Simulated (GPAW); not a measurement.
**Near-edge structure at the S K edge of SiS2 (I-42d)**

Aim: the dependence of the S K near-edge features of SiS2 (I-42d) on volume.

Calculated with GPAW 26.7.0; X-ray absorption from dipole matrix elements to empty bands, plane-wave PAW LDA.

Report form: the programs' logs are mostly left out.

## (1) Set-up

The structure is tetragonal, space group I-42d (No. 122). The conventional cell has a = 5.420 Å, b = 5.420 Å, c = 8.718 Å, α = 90.00°, β = 90.00°, γ = 90.00°. Nearest to S lie 2 Si at 2.13 Å. Nearest to Si lie 4 S at 2.13 Å. Farther neighbours and most contacts between anions are not listed.

As a file:

```cif
data_structure
_symmetry_space_group_name_H-M 'I-42d'
_symmetry_Int_Tables_number 122
_cell_length_a 5.4200
_cell_length_b 5.4200
_cell_length_c 8.7180
_cell_angle_alpha 90.000
_cell_angle_beta 90.000
_cell_angle_gamma 90.000
_cell_volume 256.10
loop_
_atom_site_label
_atom_site_type_symbol
_atom_site_symmetry_multiplicity
_atom_site_Wyckoff_symbol
_atom_site_fract_x
_atom_site_fract_y
_atom_site_fract_z
_atom_site_occupancy
S1 S 8 d 0.25000 0.72720 0.37500 1
Si1 Si 4 a 0.00000 0.50000 0.25000 1
```

## (2) Ground state of the crystal

A plain self-consistent run shows whether there is a gap, which decides the set-up of the core-hole run.

Input file scf.py:

```python
import numpy as np
from ase import Atoms
from ase.parallel import parprint, paropen
from gpaw import GPAW, PW, FermiDirac, Mixer, MixerDif, setup_paths
from gpaw.test import gen
setup_paths.insert(0, '.')
gen('S', name='nch1s', xcname='LDA', corehole=(1, 0, 0), write_xml=True)
from gpaw.mpi import world
world.barrier()

atoms = Atoms('S4Si2',
    cell=[[-2.71, 2.71, 4.359],
     [2.71, -2.71, 4.359],
     [2.71, 2.71, -4.359]],
    scaled_positions=[[0.1022, 0.625, 0.9772],
     [0.875, 0.8978, 0.5228],
     [0.6478, 0.125, 0.0228],
     [0.375, 0.3522, 0.4772],
     [0.75, 0.25, 0.5],
     [0, 0, 0]],
    pbc=True)
atoms.calc = calc = GPAW(legacy_gpaw=True, mode=PW(430), xc='LDA', setups={0: 'nch1s'},
    kpts={'size': (5, 5, 5), 'gamma': True}, occupations=FermiDirac(0.05),
    charge=0, mixer=Mixer(0.1, 5, 50), maxiter=150,
    convergence={'density': 0.0001}, txt='scf.txt')
energy = atoms.get_potential_energy() + calc.get_reference_energy()
ef = calc.get_fermi_level()
out = dict(energy=energy, fermi=ef, forces=atoms.get_forces().tolist())
parprint(f'all-electron energy {energy:.4f} eV, Fermi level {ef:.4f} eV')
ev = np.array([[calc.get_eigenvalues(k, s) for k in range(len(calc.get_ibz_k_points()))] for s in range(calc.get_number_of_spins())])
out['homo'], out['lumo'], out['counts'] = ev[ev < ef].max(), ev[ev > ef].min(), sorted(set((ev < ef).sum((0, 2)).tolist()))
out['filled'] = (ev[:, 0] < ef).sum(1).tolist()
import json
with paropen('out.json', 'w') as f:
    json.dump(out, f)
```

The run is started by

```console
$ OMP_NUM_THREADS=1 mpirun -n 2 gpaw python scf.py
```

The job ended after 40 s (2 MPI ranks of Arm Neoverse V1, shared host; peak memory 0.24 GiB; 79 s of CPU time).

The mesh shows a gap of 2.85 eV, so the hole is first treated in a charged cell, without the excited electron.

## (3) Reference energy of the cell

The photon energy needs a difference of total energies, so the cell and mesh of the coming hole run are first run without a hole.

This run holds the same structure in another cell (a 5.804 → 5.420 Å, b 5.804 → 5.420 Å, α 124.3 → 117.8°, β 124.3 → 62.2°, γ 82.6 → 90.0°).

Edit scf.py of step 2 so:

```diff
@@ -11,10 +11,10 @@
 atoms = Atoms('S4Si2',
-    cell=[[-2.71, 2.71, 4.359],
-     [2.71, -2.71, 4.359],
-     [2.71, 2.71, -4.359]],
-    scaled_positions=[[0.1022, 0.625, 0.9772],
-     [0.875, 0.8978, 0.5228],
-     [0.6478, 0.125, 0.0228],
-     [0.375, 0.3522, 0.4772],
-     [0.75, 0.25, 0.5],
+    cell=[[0, -5.42, 0],
+     [-5.42, 0, 0],
+     [2.71, -2.71, -4.359]],
+    scaled_positions=[[0.6478, 0.375, 0.25],
+     [0.375, 0.1022, 0.75],
+     [0.1022, 0.875, 0.25],
+     [0.875, 0.6478, 0.75],
+     [0.75, 0.75, 0.5],
      [0, 0, 0]],
@@ -22,3 +22,3 @@
 atoms.calc = calc = GPAW(legacy_gpaw=True, mode=PW(430), xc='LDA', setups={0: 'nch1s'},
-    kpts={'size': (5, 5, 5), 'gamma': True}, occupations=FermiDirac(0.05),
+    kpts={'size': (4, 4, 4), 'gamma': True}, occupations=FermiDirac(0.02),
     charge=0, mixer=Mixer(0.1, 5, 50), maxiter=150,
```

Run time: 25 s. Hardware: 2 MPI ranks; peak memory 0.22 GiB.

Reference energy: -59050.092 eV with the cores included.

## (4) Spectrum with FCH, S atom 1

The holes are 5.4 Å apart. In GPAW the data set carries the hole's charge, so charge=0 means a charged cell and charge=-1 a neutral one. The excited electron is left out and a uniform background balances the charge. After the field has converged, empty bands are computed with the density fixed and the dipole matrix elements are summed.

The absorber has 2 Si at 2.13 Å (bent, 109°, site symmetry 2).

Input file xas.py:

```python
import numpy as np
from ase import Atoms
from ase.parallel import parprint, paropen
from gpaw import GPAW, PW, FermiDirac, Mixer, MixerDif, setup_paths
from gpaw.test import gen
setup_paths.insert(0, '.')
gen('S', name='fch1s', xcname='LDA', corehole=(1, 0, 1), write_xml=True)
from gpaw.mpi import world
world.barrier()

atoms = Atoms('S4Si2',
    cell=[[0, -5.42, 0],
     [-5.42, 0, 0],
     [2.71, -2.71, -4.359]],
    scaled_positions=[[0.6478, 0.375, 0.25],
     [0.375, 0.1022, 0.75],
     [0.1022, 0.875, 0.25],
     [0.875, 0.6478, 0.75],
     [0.75, 0.75, 0.5],
     [0, 0, 0]],
    pbc=True)
atoms.calc = calc = GPAW(legacy_gpaw=True, mode=PW(430), xc='LDA', setups={0: 'fch1s'},
    kpts={'size': (4, 4, 4), 'gamma': True}, occupations=FermiDirac(0.02),
    charge=0, mixer=Mixer(0.1, 5, 50), maxiter=150,
    convergence={'density': 0.0001}, txt='scf.txt')
energy = atoms.get_potential_energy() + calc.get_reference_energy()
ef = calc.get_fermi_level()
out = dict(energy=energy, fermi=ef, forces=atoms.get_forces().tolist())
parprint(f'all-electron energy {energy:.4f} eV, Fermi level {ef:.4f} eV')
ev = np.array([[calc.get_eigenvalues(k, s) for k in range(len(calc.get_ibz_k_points()))] for s in range(calc.get_number_of_spins())])
out['homo'], out['lumo'], out['counts'] = ev[ev < ef].max(), ev[ev > ef].min(), sorted(set((ev < ef).sum((0, 2)).tolist()))
out['filled'] = (ev[:, 0] < ef).sum(1).tolist()

from ase.units import Ha
from gpaw.xas import dipole_matrix_elements
nb = int(calc.get_number_of_electrons() / 2) + 79
top, nb = nb, nb + 8 + nb // 12
nscf = calc.fixed_density(kpts={'size': (5, 5, 5), 'gamma': True}, nbands=nb,
    convergence={'bands': top, 'eigenstates': 1e-5}, maxiter=60, txt='nscf.txt')
cell = atoms.cell.array
ops = [cell.T @ U.T @ np.linalg.inv(cell.T) for U in nscf.wfs.kd.symmetry.op_scc]
filled = [16]  # bands filled in the ground state, by spin
E = np.arange(-6, 34, 0.1)
fwhm = np.interp(E, [4, 25], [0.9, 3.5])
Y, X, zero, highest = 0, 0, 1e9, 1e9
for spin in range(nscf.get_number_of_spins()):
    wfs = nscf.wfs
    A = dipole_matrix_elements(wfs.setups[0])
    eps = np.zeros((wfs.kd.nibzkpts, nb))
    d = np.zeros((3, A.shape[1], wfs.kd.nibzkpts, nb), complex)
    for kpt in wfs.kpt_u:
        if kpt.s == spin and 0 in kpt.P_ani:
            eps[kpt.k] = kpt.eps_n * Ha
            d[:, :, kpt.k] = (kpt.weight * wfs.nspins / 2) ** 0.5 * np.inner(A, kpt.P_ani[0])
    world.sum(eps)
    world.sum(d)
    T = np.einsum('amkn,bmkn->abkn', d, d.conj()).real
    T = sum(np.einsum('ai,ijkn,bj->abkn', R, T, R) for R in ops) / len(ops)
    empty = np.ones_like(eps, bool) & (np.arange(nb) >= filled[spin])
    zero, highest = min(zero, eps[empty].min()), min(highest, eps[:, top - 1].min())
    lines = [(eps, T, empty)] if spin == 0 else lines + [(eps, T, empty)]
for eps, T, empty in lines:
    f = np.einsum('aakn->akn', T).reshape(3, -1)
    x = eps.ravel() - zero
    w = np.interp(x, E, fwhm) / 2.35482
    g = np.exp(-0.5 * ((E[:, None] - x) / w) ** 2) / (w * (2 * np.pi) ** 0.5)
    Y = Y + (f * empty.ravel()) @ g.T
    X = X + (f * ~empty.ravel()) @ g.T
out.update(E=E.round(2).tolist(), xas=Y.tolist(), xes=X.tolist(), zero=zero, valid=highest - zero, nk=len(eps), nb=nb)
for i in range(0, len(E), 10):
    parprint(f'{E[i]:7.2f}', *(f'{v:10.3e}' for v in Y[:, i]))
import json
with paropen('out.json', 'w') as f:
    json.dump(out, f)
```

The run is started by

```console
$ OMP_NUM_THREADS=1 mpirun -n 2 gpaw python xas.py
```

Elapsed: 3.5 min, on 2 MPI ranks; peak memory 0.44 GiB.

The S K spectrum, S atom 1, full core hole (charged cell) (energy from the lowest empty level; intensity scaled to a mean of 1 over the first 20 eV; polarised curves are means over the symmetry-equivalent atoms):

| E (eV) | isotropic | ε ⊥ c | ε ∥ c |
| --- | --- | --- | --- |
| -2.0 | 0.00 | 0.00 | 0.00 |
| -1.0 | 0.00 | 0.00 | 0.00 |
| 0.0 | 0.99 | 1.16 | 0.65 |
| 1.0 | 2.25 | 2.56 | 1.65 |
| 2.0 | 1.01 | 1.02 | 0.98 |
| 3.0 | 1.11 | 1.06 | 1.19 |
| 4.0 | 0.82 | 0.73 | 1.02 |
| 5.0 | 0.95 | 0.95 | 0.96 |
| 6.0 | 1.03 | 1.04 | 1.00 |
| 7.0 | 1.13 | 1.24 | 0.90 |
| 8.0 | 0.96 | 0.97 | 0.93 |
| 9.0 | 0.76 | 0.65 | 0.99 |
| 10.0 | 0.76 | 0.69 | 0.92 |
| 11.0 | 0.78 | 0.79 | 0.77 |
| 12.0 | 0.86 | 0.95 | 0.70 |
| 13.0 | 0.88 | 0.94 | 0.77 |
| 14.0 | 0.86 | 0.85 | 0.88 |
| 15.0 | 0.88 | 0.84 | 0.96 |
| 16.0 | 0.92 | 0.90 | 0.96 |
| 17.0 | 0.93 | 0.93 | 0.93 |
| 18.0 | 0.92 | 0.93 | 0.89 |
| 19.0 | 0.91 | 0.94 | 0.84 |
| 20.0 | 0.88 | 0.92 | 0.80 |
| 21.0 | 0.84 | 0.87 | 0.80 |
| 22.0 | 0.80 | 0.80 | 0.80 |
| 23.0 | 0.77 | 0.76 | 0.77 |
| 24.0 | 0.74 | 0.75 | 0.73 |
| 25.0 | 0.73 | 0.75 | 0.69 |
| 26.0 | 0.72 | 0.74 | 0.67 |
| 27.0 | 0.71 | 0.74 | 0.67 |
| 28.0 | 0.71 | 0.72 | 0.69 |
| 29.0 | 0.71 | 0.70 | 0.71 |
| 30.0 | 0.71 | 0.70 | 0.72 |

Main maxima below 24 eV (height): 0.7 eV (2.70), 2.8 eV (1.14), 7.0 eV (1.13) and 16.9 eV (0.93). A K edge sees empty p states on the absorber.

The hole costs E(hole) − E(ground) = 2469.19 eV, and the lowest empty level of the hole cell on the spectrum's mesh lies at 5.82 eV, which puts the zero at 2475.01 eV. One term is added: -16.82 eV, since the hole is spin-paired here and a spin-polarised one costs that much less in the free atom (computed apart). The photon energy is then 2458.18 eV. The functional and the charged cell's background leave an error in such absolute values: in the free atom LDA prices this hole 9.1 eV below PBE (computed apart), and PBE is itself good to a few eV.

## (5) Cell without a hole, the energy reference

The cell changes for the next run, so it gets a reference energy of its own.

The cell differs from the one that the last finished run ended in (a 5.420 → 5.309 Å, b 5.420 → 5.309 Å, c 5.804 → 5.686 Å).

Edit scf.py of step 3 so:

```diff
@@ -11,5 +11,5 @@
 atoms = Atoms('S4Si2',
-    cell=[[0, -5.42, 0],
-     [-5.42, 0, 0],
-     [2.71, -2.71, -4.359]],
+    cell=[[0, -5.30935671, 0],
+     [-5.30935671, 0, 0],
+     [2.65467835, -2.65467835, -4.27001585]],
     scaled_positions=[[0.6478, 0.375, 0.25],
```

The run is started by

```console
$ OMP_NUM_THREADS=1 mpirun -n 2 gpaw python scf.py
```

It took 26 s on 2 MPI ranks; peak memory 0.22 GiB.

Reference energy: -59049.972 eV with the cores included.

## (6) Spectrum with FCH, S atom 1

Shorter bonds are expected to push antibonding states and scattering resonances up, and longer ones down; the cell is scaled to test that.

Changed against the first core-hole run: volume scale from 1 to 0.94.

Edit xas.py of step 4 so:

```diff
@@ -11,5 +11,5 @@
 atoms = Atoms('S4Si2',
-    cell=[[0, -5.42, 0],
-     [-5.42, 0, 0],
-     [2.71, -2.71, -4.359]],
+    cell=[[0, -5.30935671, 0],
+     [-5.30935671, 0, 0],
+     [2.65467835, -2.65467835, -4.27001585]],
     scaled_positions=[[0.6478, 0.375, 0.25],
@@ -35,3 +35,3 @@
 from gpaw.xas import dipole_matrix_elements
-nb = int(calc.get_number_of_electrons() / 2) + 79
+nb = int(calc.get_number_of_electrons() / 2) + 75
 top, nb = nb, nb + 8 + nb // 12
```

The run is started by

```console
$ OMP_NUM_THREADS=1 mpirun -n 2 gpaw python xas.py
```

The job ended after 3.2 min (2 MPI ranks; peak memory 0.42 GiB; 6.4 min of CPU time).

| E (eV) | first run | this run |
| --- | --- | --- |
| -2.0 | 0.00 | 0.00 |
| -1.0 | 0.00 | 0.00 |
| 0.0 | 0.99 | 0.34 |
| 1.0 | 2.25 | 2.30 |
| 2.0 | 1.01 | 1.24 |
| 3.0 | 1.11 | 1.11 |
| 4.0 | 0.82 | 0.84 |
| 5.0 | 0.95 | 0.97 |
| 6.0 | 1.03 | 1.02 |
| 7.0 | 1.13 | 1.13 |
| 8.0 | 0.96 | 1.05 |
| 9.0 | 0.76 | 0.82 |
| 10.0 | 0.76 | 0.76 |
| 11.0 | 0.78 | 0.78 |
| 12.0 | 0.86 | 0.83 |
| 13.0 | 0.88 | 0.92 |
| 14.0 | 0.86 | 0.90 |
| 15.0 | 0.88 | 0.89 |
| 16.0 | 0.92 | 0.91 |
| 17.0 | 0.93 | 0.93 |
| 18.0 | 0.92 | 0.93 |
| 19.0 | 0.91 | 0.91 |
| 20.0 | 0.88 | 0.89 |
| 21.0 | 0.84 | 0.86 |
| 22.0 | 0.80 | 0.83 |
| 23.0 | 0.77 | 0.79 |
| 24.0 | 0.74 | 0.76 |
| 25.0 | 0.73 | 0.74 |
| 26.0 | 0.72 | 0.73 |
| 27.0 | 0.71 | 0.72 |
| 28.0 | 0.71 | 0.71 |
| 29.0 | 0.71 | 0.71 |

Against the first run the r.m.s. difference is 20 %. A shift of +0.4 eV leaves 7 %. The highest intensity below 16 eV goes from 0.7 eV (2.70) to 1.0 eV (2.30).

The photon energy of the zero moves by -0.06 eV.

## (7) Cell without a hole, the energy reference

The cell differs from the one that the last finished run ended in (a 5.309 → 5.365 Å, b 5.309 → 5.365 Å, c 5.686 → 5.746 Å).

Edit scf.py of step 5 so:

```diff
@@ -11,5 +11,5 @@
 atoms = Atoms('S4Si2',
-    cell=[[0, -5.30935671, 0],
-     [-5.30935671, 0, 0],
-     [2.65467835, -2.65467835, -4.27001585]],
+    cell=[[0, -5.36524878, 0],
+     [-5.36524878, 0, 0],
+     [2.68262439, -2.68262439, -4.31496669]],
     scaled_positions=[[0.6478, 0.375, 0.25],
```

The run is started by

```console
$ OMP_NUM_THREADS=1 mpirun -n 2 gpaw python scf.py
```

Elapsed: 26 s, on 2 MPI ranks; peak memory 0.22 GiB.

Reference energy: -59050.068 eV with the cores included.

## (8) Spectrum with FCH, S atom 1

Changed against the first core-hole run: volume scale from 1 to 0.97.

Edit xas.py of step 6 so:

```diff
@@ -11,5 +11,5 @@
 atoms = Atoms('S4Si2',
-    cell=[[0, -5.30935671, 0],
-     [-5.30935671, 0, 0],
-     [2.65467835, -2.65467835, -4.27001585]],
+    cell=[[0, -5.36524878, 0],
+     [-5.36524878, 0, 0],
+     [2.68262439, -2.68262439, -4.31496669]],
     scaled_positions=[[0.6478, 0.375, 0.25],
@@ -35,3 +35,3 @@
 from gpaw.xas import dipole_matrix_elements
-nb = int(calc.get_number_of_electrons() / 2) + 75
+nb = int(calc.get_number_of_electrons() / 2) + 77
 top, nb = nb, nb + 8 + nb // 12
```

The run is started by

```console
$ OMP_NUM_THREADS=1 mpirun -n 2 gpaw python xas.py
```

The job ended after 3.4 min (2 MPI ranks; peak memory 0.43 GiB).

| E (eV) | first run | this run |
| --- | --- | --- |
| -2.0 | 0.00 | 0.00 |
| -1.0 | 0.00 | 0.00 |
| 0.0 | 0.99 | 0.61 |
| 1.0 | 2.25 | 2.39 |
| 2.0 | 1.01 | 1.07 |
| 3.0 | 1.11 | 1.12 |
| 4.0 | 0.82 | 0.81 |
| 5.0 | 0.95 | 0.97 |
| 6.0 | 1.03 | 1.02 |
| 7.0 | 1.13 | 1.13 |
| 8.0 | 0.96 | 1.00 |
| 9.0 | 0.76 | 0.78 |
| 10.0 | 0.76 | 0.76 |
| 11.0 | 0.78 | 0.78 |
| 12.0 | 0.86 | 0.85 |
| 13.0 | 0.88 | 0.91 |
| 14.0 | 0.86 | 0.88 |
| 15.0 | 0.88 | 0.88 |
| 16.0 | 0.92 | 0.91 |
| 17.0 | 0.93 | 0.93 |
| 18.0 | 0.92 | 0.92 |
| 19.0 | 0.91 | 0.90 |
| 20.0 | 0.88 | 0.88 |
| 21.0 | 0.84 | 0.85 |
| 22.0 | 0.80 | 0.81 |
| 23.0 | 0.77 | 0.78 |
| 24.0 | 0.74 | 0.75 |
| 25.0 | 0.73 | 0.73 |
| 26.0 | 0.72 | 0.72 |
| 27.0 | 0.71 | 0.72 |
| 28.0 | 0.71 | 0.71 |
| 29.0 | 0.71 | 0.70 |

Against the first run the r.m.s. difference is 10 %. The highest intensity below 16 eV goes from 0.7 eV (2.70) to 0.8 eV (2.51).

The photon energy of the zero moves by -0.02 eV.

## (9) Reference energy of the cell

The cell differs from the one that the last finished run ended in (a 5.365 → 5.578 Å, b 5.365 → 5.578 Å, c 5.746 → 5.973 Å).

Edit scf.py of step 7 so:

```diff
@@ -11,5 +11,5 @@
 atoms = Atoms('S4Si2',
-    cell=[[0, -5.36524878, 0],
-     [-5.36524878, 0, 0],
-     [2.68262439, -2.68262439, -4.31496669]],
+    cell=[[0, -5.57795217, 0],
+     [-5.57795217, 0, 0],
+     [2.78897608, -2.78897608, -4.48603201]],
     scaled_positions=[[0.6478, 0.375, 0.25],
```

The run is started by

```console
$ OMP_NUM_THREADS=1 mpirun -n 2 gpaw python scf.py
```

Elapsed: 27 s, on 2 MPI ranks; peak memory 0.22 GiB.

Reference energy: -59049.837 eV with the cores included.

## (10) Spectrum with FCH, S atom 1

Changed against the first core-hole run: volume scale from 1 to 1.09.

Edit xas.py of step 8 so:

```diff
@@ -11,5 +11,5 @@
 atoms = Atoms('S4Si2',
-    cell=[[0, -5.36524878, 0],
-     [-5.36524878, 0, 0],
-     [2.68262439, -2.68262439, -4.31496669]],
+    cell=[[0, -5.57795217, 0],
+     [-5.57795217, 0, 0],
+     [2.78897608, -2.78897608, -4.48603201]],
     scaled_positions=[[0.6478, 0.375, 0.25],
@@ -35,3 +35,3 @@
 from gpaw.xas import dipole_matrix_elements
-nb = int(calc.get_number_of_electrons() / 2) + 77
+nb = int(calc.get_number_of_electrons() / 2) + 86
 top, nb = nb, nb + 8 + nb // 12
```

The run is started by

```console
$ OMP_NUM_THREADS=1 mpirun -n 2 gpaw python xas.py
```

Run time: 4.1 min. Hardware: 2 MPI ranks; peak memory 0.48 GiB; 8.1 min of CPU time.

| E (eV) | first run | this run |
| --- | --- | --- |
| -2.0 | 0.00 | 0.00 |
| -1.0 | 0.00 | 0.01 |
| 0.0 | 0.99 | 1.78 |
| 1.0 | 2.25 | 1.77 |
| 2.0 | 1.01 | 1.04 |
| 3.0 | 1.11 | 1.08 |
| 4.0 | 0.82 | 0.89 |
| 5.0 | 0.95 | 0.80 |
| 6.0 | 1.03 | 1.04 |
| 7.0 | 1.13 | 1.12 |
| 8.0 | 0.96 | 0.91 |
| 9.0 | 0.76 | 0.75 |
| 10.0 | 0.76 | 0.76 |
| 11.0 | 0.78 | 0.80 |
| 12.0 | 0.86 | 0.85 |
| 13.0 | 0.88 | 0.83 |
| 14.0 | 0.86 | 0.85 |
| 15.0 | 0.88 | 0.90 |
| 16.0 | 0.92 | 0.94 |
| 17.0 | 0.93 | 0.95 |
| 18.0 | 0.92 | 0.94 |
| 19.0 | 0.91 | 0.92 |
| 20.0 | 0.88 | 0.87 |
| 21.0 | 0.84 | 0.82 |
| 22.0 | 0.80 | 0.78 |
| 23.0 | 0.77 | 0.75 |
| 24.0 | 0.74 | 0.74 |
| 25.0 | 0.73 | 0.73 |
| 26.0 | 0.72 | 0.73 |
| 27.0 | 0.71 | 0.73 |
| 28.0 | 0.71 | 0.72 |
| 29.0 | 0.71 | 0.73 |
| 30.0 | 0.71 | 0.75 |

Against the first run the r.m.s. difference is 17 %. A shift of -0.2 eV leaves 7 %. The highest intensity below 16 eV goes from 0.7 eV (2.70) to 0.5 eV (3.12).

The photon energy of the zero moves by -0.20 eV.

## (11) The volumes side by side

| volume | nearest distance (Å) | shift of the zero (eV) | maximum 1 (eV above own zero) | maximum 2 (eV above own zero) | maximum 3 (eV above own zero) | maximum 4 (eV above own zero) |
| --- | --- | --- | --- | --- | --- | --- |
| 0.94 | 2.087 | -0.06 | 1.0 | 3.1 | 7.3 | 17.5 |
| 0.97 | 2.109 | -0.02 | 0.8 | 2.9 | 7.1 | 17.2 |
| 1 | 2.131 | +0.00 | 0.7 | 2.8 | 7.0 | 16.9 |
| 1.09 | 2.193 | -0.20 | 0.5 | 2.6 | 6.9 | 16.6 |

The curves, each shifted by its zero's change so that they share one photon-energy axis, counted from the zero at V × 1:

| E (eV) | V × 0.94 | V × 0.97 | V × 1 | V × 1.09 |
| --- | --- | --- | --- | --- |
| -2.0 | 0.00 | 0.00 | 0.00 | 0.00 |
| -1.0 | 0.00 | 0.00 | 0.00 | 0.04 |
| 0.0 | 0.45 | 0.66 | 0.99 | 2.62 |
| 1.0 | 2.28 | 2.37 | 2.25 | 1.24 |
| 2.0 | 1.19 | 1.06 | 1.01 | 1.11 |
| 3.0 | 1.12 | 1.12 | 1.11 | 0.96 |
| 4.0 | 0.83 | 0.81 | 0.82 | 0.90 |
| 5.0 | 0.99 | 0.98 | 0.95 | 0.85 |
| 6.0 | 1.02 | 1.02 | 1.03 | 1.08 |
| 7.0 | 1.13 | 1.13 | 1.13 | 1.11 |
| 8.0 | 1.04 | 1.00 | 0.96 | 0.86 |
| 9.0 | 0.81 | 0.78 | 0.76 | 0.75 |
| 10.0 | 0.76 | 0.76 | 0.76 | 0.77 |
| 11.0 | 0.78 | 0.78 | 0.78 | 0.82 |
| 12.0 | 0.84 | 0.85 | 0.86 | 0.85 |
| 13.0 | 0.92 | 0.91 | 0.88 | 0.83 |
| 14.0 | 0.90 | 0.87 | 0.86 | 0.86 |
| 15.0 | 0.89 | 0.88 | 0.88 | 0.91 |
| 16.0 | 0.91 | 0.91 | 0.92 | 0.94 |
| 17.0 | 0.93 | 0.93 | 0.93 | 0.94 |
| 18.0 | 0.93 | 0.92 | 0.92 | 0.94 |
| 19.0 | 0.91 | 0.90 | 0.91 | 0.91 |
| 20.0 | 0.89 | 0.88 | 0.88 | 0.86 |
| 21.0 | 0.86 | 0.85 | 0.84 | 0.81 |
| 22.0 | 0.83 | 0.81 | 0.80 | 0.77 |
| 23.0 | 0.79 | 0.78 | 0.77 | 0.75 |
| 24.0 | 0.76 | 0.75 | 0.74 | 0.74 |
| 25.0 | 0.74 | 0.73 | 0.73 | 0.73 |
| 26.0 | 0.73 | 0.72 | 0.72 | 0.73 |
| 27.0 | 0.72 | 0.72 | 0.71 | 0.73 |
| 28.0 | 0.71 | 0.71 | 0.71 | 0.72 |
| 29.0 | 0.71 | 0.70 | 0.71 | 0.73 |

## (12) Summary of results

* absorber and edge: S K, atom 1 of the ground-state input (counted from 1)
* surroundings: 2 Si at 2.13 Å (bent, 109°, site symmetry 2)
* highest intensity below 16 eV: 0.7 eV above the zero, height 2.70
* photon energy of the zero, with the added terms: 2458.2 eV (raw 2475.0 eV; LDA puts this hole about 9 eV below PBE, itself good to a few eV)

What this shows: From V × 0.94 to V × 1.09 the nearest distance grows by 0.106 Å and the zero moves by -0.14 eV. Above their own zero, the maxima move from 1.0 to 0.5 eV, from 3.1 to 2.6 eV, from 7.3 to 6.9 eV and from 17.5 to 16.6 eV. The one highest in energy moves most, in the direction that the rule ΔE·R² ≈ constant for scattering resonances gives. The S K edge of atom 1, with 2 Si at 2.13 Å (bent, 109°, site symmetry 2), has its highest intensity of the first 16 eV at 0.7 eV above the zero, near 2459 eV in photon energy (LDA puts this hole about 9 eV below PBE, itself good to a few eV), 2.7 times the mean level of the first 20 eV (Gaussian full width 0.9 eV up to 4 eV, rising linearly to 3.5 eV at 25 eV). At the S K edge of atom 1 polarisation matters most near 0.6 eV, where the curves differ by 1.2 on this scale. The holes are only 5.4 Å apart, so the shape is probably not converged with cell size; no larger cell was run here. The mesh is coarse (0.29 Å⁻¹ between points), so small maxima may be mesh ripples. The structure is a published determination, not relaxed.

[Logs are printed without paths, hosts, clocks, repeated set-up lines and the standing remarks that a program may print on its own settings, such as how far it seeks lower states.]

[Hosts, paths, dates, database ids (printed as entryN), source tags and the programs' standing remarks are cut or masked in the printed files.]

[Lists of maxima count a maximum above −3 eV only where it reaches 4 % of the highest in the window and stands out from its surroundings by 2 % of it (1.5 % where it reaches 55 %); shoulders and weaker maxima are passed over, and of the rest the first, up to two pre-edge ones and the few strongest are named.]
